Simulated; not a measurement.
## BAs (F-43m): ε0 along the axis against strain, fitted and tested on a withheld row

System: BAs (F-43m), 1 B and 1 As in the cell. From the study “BAs (F-43m): modes against biaxial strain in the (001) plane”.

Method: DFT LDA, scalar-relativistic, plane waves, PAW; PAW set soft_1. Settings shared by all rows: cutoff 420 eV. The PAW files were made for PBE; the program adapts parts of them to the functional of the run, but their partial waves stay those of PBE, an approximation that was not tested in this session. Only the zone centre was solved, so an instability at another wavevector cannot show here.

Stress is positive in compression; energies are extrapolated to zero smearing, and E0 is that at rest; the axis is the normal of the plane; the edges not held and the atoms are relaxed in each cell.

Computed values, one withheld:

```csv
strain (%),ε0 along the axis
-4,?
-3,10.253
-2,10.074
-1,9.915
0,9.774
1,9.654
2,9.553
3,9.472
4,9.412
```

Q: Fit the rows given and predict the ε0 along the axis at strain = -4 %.

**Law.** No simple law fixes how ε0 follows the strain; it is smooth while the state stays the same, so a cubic is fitted. In symbols, ε0 = c0 + c1 x + c2 x² + c3 x³, x in %.

**Fit.** Least squares on 8 rows gives c0 = 9.77439, c1 = -0.1305, c2 = 0.0097987 and c3 = 4.2929e-5.

```csv
strain (%),computed,fit,computed − fit
-3,10.253,10.2529,0.0001
-2,10.074,10.0742,-0.0002
-1,9.915,9.9146,0.0004
0,9.774,9.7744,-0.0004
1,9.654,9.6537,0.0003
2,9.553,9.5529,0.0001
3,9.472,9.4722,-0.0002
4,9.412,9.4119,0.0001
```

At zero strain ε0 changes by -1.34 % for each percent of strain.

**Prediction.** At strain = -4 % the law predicts 10.4504. The computed value is 10.452, 0.0016 above the prediction (under 0.1 % of it). The row lies beyond the fitted rows, so this is an extrapolation. The miss is 6.4 times the rms residual of the fit, 0.0002.

Measured cost of this study's runs, whether or not they are used above (LDA, BAs, 2 atoms, cutoff 420 eV), all on 4 threads of Intel Xeon at 2.50GHz (Skylake/Cascade Lake), shared host:

| run | k-mesh | runs | wall time |
| --- | --- | --- | --- |
| cell relaxation | 10×10×10 | 1 | 11 s |
| cell relaxation | 12×12×12 | 9 | 10 to 32 s each |
| DFPT phonons | 12×12×12 | 9 | 71 s to 4 min each |

[Logs are printed without paths, hosts, clocks, repeated set-up lines and the standing remarks that a program may print on its own settings, such as how far it seeks lower states.]

[Hosts, paths, dates, database ids (printed as entryN), source tags and the programs' standing remarks are cut or masked in the printed files.]
